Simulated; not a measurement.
# Charge state +1 of B_i (void) in AlN (P6_3mc), part 2 of 2

How does the lattice of AlN (P6_3mc) respond to B_i (void) at charge +1, and which states lie at the filling edge? The model is a cell of 72 host atoms with 1 B put in.

Plane-wave PAW DFT, r2SCAN; relaxation and single points of a defect supercell at fixed charge in a uniform background.

So far: Starting point; Relaxation, r2SCAN.

## Step 3: Single point on the relaxed structure

Level of this step: plane-wave PAW DFT, r2SCAN; single point of a charged defect supercell on the structure relaxed with r2SCAN; PAW set soft_1.

The relaxed structure is kept and the sampling changed to a 2×2×2 shifted mesh. This run also reports how far each state near the gap is spread.

The sampling is now a 2×2×2 shifted mesh.

The input, qp1.point/input.yaml:

```yaml
crystal:
  checkpoint: "../qp1.relax.run"
  host: checkpoint
total_charge: 1
basis:
  ecutwfc: 500
  xc_grid: 2
hamiltonian:
  xc: r2scan
  pseudopotentials: { kind: paw, paw: { folder: soft_1 } }
kpoints:
  mp_grid: { grid: [2, 2, 2], shift: [0.5, 0.5, 0.5] }
scf:
  occupations: { method: fermi_dirac, width: 0.01 }
  max_iter: 60
output:
  forces: true
  eigenvalues: true
  charged_corrections:
    epsilon: [4.49, 4.49, 4.72]
    static_epsilon: [8.15, 8.15, 9.65]
    defect_position: [0.666667, 0.666667, 0.345]
  eigenstates: { localisation: true }
  populations: true
  band_densities: [{ bands: [v1, v1] }, { bands: [c1, c1] }]
  write_density: true
  write_potential: true
  volumetric_format: npy
  elf: true
checkpoint:
  read: "../qp1.relax.run"
  write: "../qp1.point.run"
  compress: false
  write_wavefunctions: false
  write_every: 100000
```

Run with:

```
$ dft run input.yaml --threads 4 --pin off --max-ram 7536MiB --backend cpu --events-out ev --progress --plain --runs-dir out
```

Numbers of over 12 decimals in the logs are rounded to 6 here.

Output:

```text
[...]
crystal.checkpoint: the structure is that of <dir>, a `relax` run, at its step 8: its result, under r2scan at a charge of 1 e; 73 atoms read, 0 with a starting moment; crystal.structure_sha256 for this input is
[...]
Crystal: 73 atoms, lattice volume = 748.907 Å³
Basis set: ecut = 500 eV, 18913 PW (Γ), exchange–correlation on 144×144×150 points (8 copies of the dense FFT grid, shifted against one another)
Bands: 218, of which v1, the nominal top of the filled ones, is band 145 counted from 1 (144 counted from 0)
Symmetry: 1 space group operations
[...]
k-points: 4 of 8 (time reversal used)
[...]
SCF iter   6: F=-33585.844233 eV  HF=-33585.844233 eV  |F-HF|=9.27e-9  |Δ(HF+E_count)|=   3.39e-7  Δρ=2.67e-6  dr2=3.78e-8  dr2_τ=3.87e-9  ethr=3.45e-11  ⟨swp⟩=11.2  Hψ=6238  notcnv=0
SCF 1 converged in 6 iterations: F = -33585.844233 eV  dr2 = 3.78e-8
[...]
SCF converged after 6 iterations
Free energy (F): -33585.844233 eV
[...]
Internal energy: -33585.844233 eV  (E = F + TS)
E sigma→0 (E₀):  -33585.844233 eV
Fermi energy:    10.747617 eV
[...]
--- Forces (eV/Å), atoms counted from 1 ---
  atom   1  Al     0.02735463    -0.01575584    -0.01144840
  atom   2  Al    -0.01923479     0.00688935    -0.01497958
  [... 30 atoms left out ...]
  atom  33  Al     0.02736128    -0.01551773    -0.02081692
  [... 1 atom left out ...]
  atom  35  N     -0.00809104     0.02446799    -0.02702897
  atom  36  N     -0.01363614     0.02248475     0.04116992
  [... 4 atoms left out ...]
  atom  41  Al     0.01023805    -0.00213061    -0.02309934
  [... 1 atom left out ...]
  atom  43  N      0.07556554    -0.03953958     0.02458420
  [... 16 atoms left out ...]
  atom  60  N     -0.02286516     0.00500620    -0.00766938
  [... 4 atoms left out ...]
  atom  65  Al     0.02418387    -0.01251396    -0.01804404
  [... 1 atom left out ...]
  atom  67  N     -0.02045070    -0.01200979    -0.03252855
  atom  68  N     -0.01908885    -0.00011334     0.04208737
  [... 4 atoms left out ...]
  atom  73  B     -0.00789037     0.00551906     0.02412938
  max |Σ_I F_I| component: 1.95e-2 eV/Å
[...]
F Makov-Payne    = n/a  (the rows are of the electrons' constant alone; dft place-levels tells what screens the charge)
[...]
--- Band table (eV) ---
[...]
[... further k-points left out ...]
--- Löwdin populations: 73 sites ---
  site symbol       q [e]
     0     Al      1.8632
     1     Al      1.8567
  [... 30 atoms left out ...]
    32     Al      1.8502
  [... 1 atom left out ...]
    34      N      5.8856
    35      N      6.0799
  [... 4 atoms left out ...]
    40     Al      1.8506
  [... 1 atom left out ...]
    42      N      5.8852
  [... 16 atoms left out ...]
    59      N      6.0798
  [... 4 atoms left out ...]
    64     Al      1.8502
  [... 1 atom left out ...]
    66      N      5.8855
    67      N      6.0798
  [... 4 atoms left out ...]
    72      B      3.2303
  spilling = 0.008500 (of n_electrons = 290.000000)
--- Band densities, each state counted as filled ---
  window                                       electrons  max residual (eV)  cut levels
  bands: [v1, v1]                               2.000000             2.8e-9           0
  bands: [c1, c1]                               2.000000             9.5e-5           0
```

It took 80 s on 4 threads of Arm Neoverse V1, shared host; peak memory 4 GiB.

Reading the cycles: dr2 is the Hartree energy of the density residual (eV), the measure of convergence; HF is the Harris–Foulkes estimate of the energy, which meets the free energy F at convergence.

Under r2SCAN at a 2×2×2 shifted mesh the largest force component on this structure is 0.08 eV/Å.

From eigenstates.tsv, first k-point; energies on the run's zero. The participation number counts the atoms that a state is spread over, of 73; bands count from 0.

```
spin  band  energy (eV)  occupation  participation  largest share on  share
both   139        6.572        2.00           30.9               N44   0.06
both   140        6.645        2.00           36.1               N47   0.05
both   141        6.701        2.00           36.7               N52   0.05
both   142        6.755        2.00           28.6               N36   0.06
both   143        6.805        2.00           41.4               N28   0.05
both   144        9.263        2.00            6.7               B73   0.35
both   145       12.375        0.00           28.1               B73   0.08
both   146       12.663        0.00           33.0              Al42   0.07
both   147       12.984        0.00           54.8                N3   0.04
both   148       13.040        0.00           51.0              Al18   0.04
both   149       13.236        0.00           63.8              Al30   0.03
```

Under r2SCAN at the first k-point of a 2×2×2 shifted mesh, the highest filled state is spread over 7 of 73 atoms, and the lowest empty one, 3.11 eV above it, is spread over 28 of 73 atoms.

Valence electrons by atom (Löwdin), nearest atoms first, with the excess over far atoms of the same element, which can also hold differences between inequivalent host sites (the log counts sites from 0):

```
atom  distance from the centre (Å)  electrons  excess
 B73                          0.44      3.230       -
 N43                          1.88      5.885  -0.177
 N35                          1.88      5.886  -0.177
 N67                          1.89      5.886  -0.177
Al41                          1.96      1.851  -0.006
Al33                          1.96      1.850  -0.007
Al65                          1.96      1.850  -0.007
 N36                          2.49      6.080   0.017
```

Smooth density of the highest filled band in the ac plane at fractional y = 0.667, through the centre, with atoms of B within 0.45 Å of it.

Ten steps, logarithmic in the rise over the least value, from '_' (0.00 Å⁻³) to '@' (0.64 Å⁻³), each cell a mean:
```
____________________________________________________
____________________________________________________
____________________________________________________
____________________________________________________
____________________________________________________
____________________________________________________
____________________________________________________
____________________________________________________
____________________________________________________
____________________________________________________
______________________....__________________....____
______________________....______..::....____....____
______________________________..--==--::..__________
__________________________......==**++........______
________________________......==**##**==..__..______
____________________________--**@@@@@@##==__________
__________________________..==**%%@@%%##++..________
______________________....__::++**####++--__....____
______________________......__::======--....::..____
________________________..::..__......__..::..______
__________________________....____________..________
____________________________________________________
____________________________________________________
____________________________________________________
```
Columns run along a (9.3 Å), rows up along c (10.0 Å). Atoms in or near the plane, at fractional coordinates: B at (0.67, 0.39).

Smooth density of the lowest empty band in the ac plane at fractional y = 0.667, through the centre, with atoms of B within 0.45 Å of it.

Ten steps, logarithmic in the rise over the least value, from '_' (0.000 Å⁻³) to '@' (0.066 Å⁻³), each cell a mean:
```
........::::..........____________________________..
....____....________________________________________
......................__________....____________....
::::::........::::::::::................__....::::::
--::::::....::::::::::----::::::::::......::--------
::::::..__....::::::::------::::::::....::--====--::
......__..____........::----::::::::......------::..
::..____..____........__........::::....__....__....
==--::..____::--======--::....::::--::::....::--====
**++==::..::--++++****++==::::--======--::::==++****
##**++--..::==++**####**++::::==++**++==::::==**####
##**++--__::==++**####**==::::==**####**--::==**####
**++--..::::::==******====----**%%@@@@##========****
==--..::==--..--======::--==++##@@@@@@%%++==--::==++
--....::==--..::----::..::==**%%@@%%@@%%**==::..::--
::....::::::....::--::..::==**####**####**==::::::::
::..____..__....::::::::::--++++++--==++++==::::::::
....__________..............------..::----::........
__________________........____....____....________..
________________________....________________________
......__________________________________________....
::::::::..................__________________......::
::::::::::::::::::::::....__________________....::::
::::::::--::::::::......______________________......
```
Columns run along a (9.3 Å), rows up along c (10.0 Å). Atoms in or near the plane, at fractional coordinates: B at (0.67, 0.39).

ELF in the ac plane at fractional y = 0.667, through the centre, with atoms of B within 0.45 Å of it. It is the smooth field of the valence electrons, not physical close to the nuclei.

Ten even steps from '_' (0.02) to '@' (0.96), each cell a mean:
```
__..++%%%%%%**::____::**%%%%##==..____--##%%%%##--__
__..==##%%##++::____::**%%%%##==..____--**%%%%**--__
____--++****--..____..==****++::______::++****==::__
____..::--::..________..::--::..________::----::____
____....::::..________..::::....________..::::..____
__..--++****==..____::==******--______::++****++::__
__..++##%%%%**::____::**%%%%##==..____--##%%%%##--__
__..==##%%%%++..____::++##%%##==______--**%%%%**::__
____--++****--..____..==++**++::______..==****==..__
____..::--::..________..::::..__________..::::::____
____....::....________..::::::..________..::::..____
__..--******==..____..==####**--::....--++####++::__
__..++%%%%%%**::____::**%%%%##++==--==++##%%%%**--__
__..==##%%%%++::____..++##%%##**--..::++######**::__
____--++****--..______--++++++==::__..====++++--..__
____..::--::..________..::::--**######**--::::..____
____....::::..________......::**@@@@@@##--......____
__..--++****==..____..==++==::--**%%##==::==++==::__
__..++##%%%%**::____::**%%%%++::::::::::++##%%##--__
__..==##%%%%++..____::**%%%%##--______::**%%%%**--__
____--++****--..____..==**##++::______::++****++::__
____..::--::..________::----::..________::----::____
____....::....________..........________........____
__..--******==..____..==****++--..____::++****==::__
```
Columns run along a (9.3 Å), rows up along c (10.0 Å). Atoms in or near the plane, at fractional coordinates: B at (0.67, 0.39).

From the caveats of place-levels on the r2SCAN run of this state at a 2×2×2 shifted mesh, each cut to its opening words:

- charge +1: it parts from the run at its places by a charge that spreads by about 2.4 Å along one vector (1.4 Å or more is wide), by its potential at epsilon [4.49, 4.49, [...]
- charge +1: the far atoms show a dipole or second moment of the defect's charge, for which the correction takes or leaves out 0.144 eV: further moments aren't read, and [...]
- charge +1: its displacements don't fall off away from the defect: farther atoms stand 0.018 Å off the host's places

## Step 4: Summary of results

| Quantity | Value |
| --- | --- |
| charge | +1 |
| total moment | none, the run has no spin polarisation |
| energy gained in the first finished relaxation of this state as set up | 4.90 eV, from the start as set up |
| largest displacement from the places given at the start | 0.44 Å |
| neighbours of B73 | N 1.70, N 1.70, N 1.70, Al 2.22, Al 2.22, Al 2.22, Al 2.28, Al 2.28, Al 2.28 Å |
| highest filled state at the first k-point | spread over 7 of 73 atoms |
| lowest empty state at the first k-point | 3.11 eV above it, spread over 28 of 73 atoms |

What this shows: At charge +1 the cell relaxes by 4.90 eV from its start (a figure that depends in part on that start) in its first finished relaxation; after the last one (r2SCAN) atoms stand up to 0.44 Å from the places given at the start; at the first k-point the highest filled state is spread over 7 of 73 atoms and the lowest empty one lies 3.11 eV above it. place-levels (r2SCAN) holds charge +1 at 0 μB, and puts (+2/+1) at 2.23 eV and (+1/0) at 2.87 eV above the valence top, with a gap of 4.88 eV. The energy fell by 4.904 eV from the randomly displaced start; against the sites as typed, B73 ends farthest off, by 0.44 Å, once the mean shift is taken out. Against a neutral run at the same places, place-levels reads the difference in charge as wide (2.44 Å where it is widest against the cell, wide from 1.40 Å); the carrier so read can be that of either run. What this leaves open: r2SCAN makes the gap too small and tends to spread out bound carriers.

[Logs are printed without paths, hosts, clocks, repeated set-up lines and the standing remarks that a program may print on its own settings, such as how far it seeks lower states.]

[Hosts, paths, dates, database ids (printed as entryN), source tags and the programs' standing remarks are cut or masked in the printed files.]

[A defect's name tells the site on which it was built; relaxed atoms can leave that site.]

[For some hosts the program warned that the k-mesh of the response run may be too coarse for force constants and the static dielectric constant; such warnings are not shown here.]
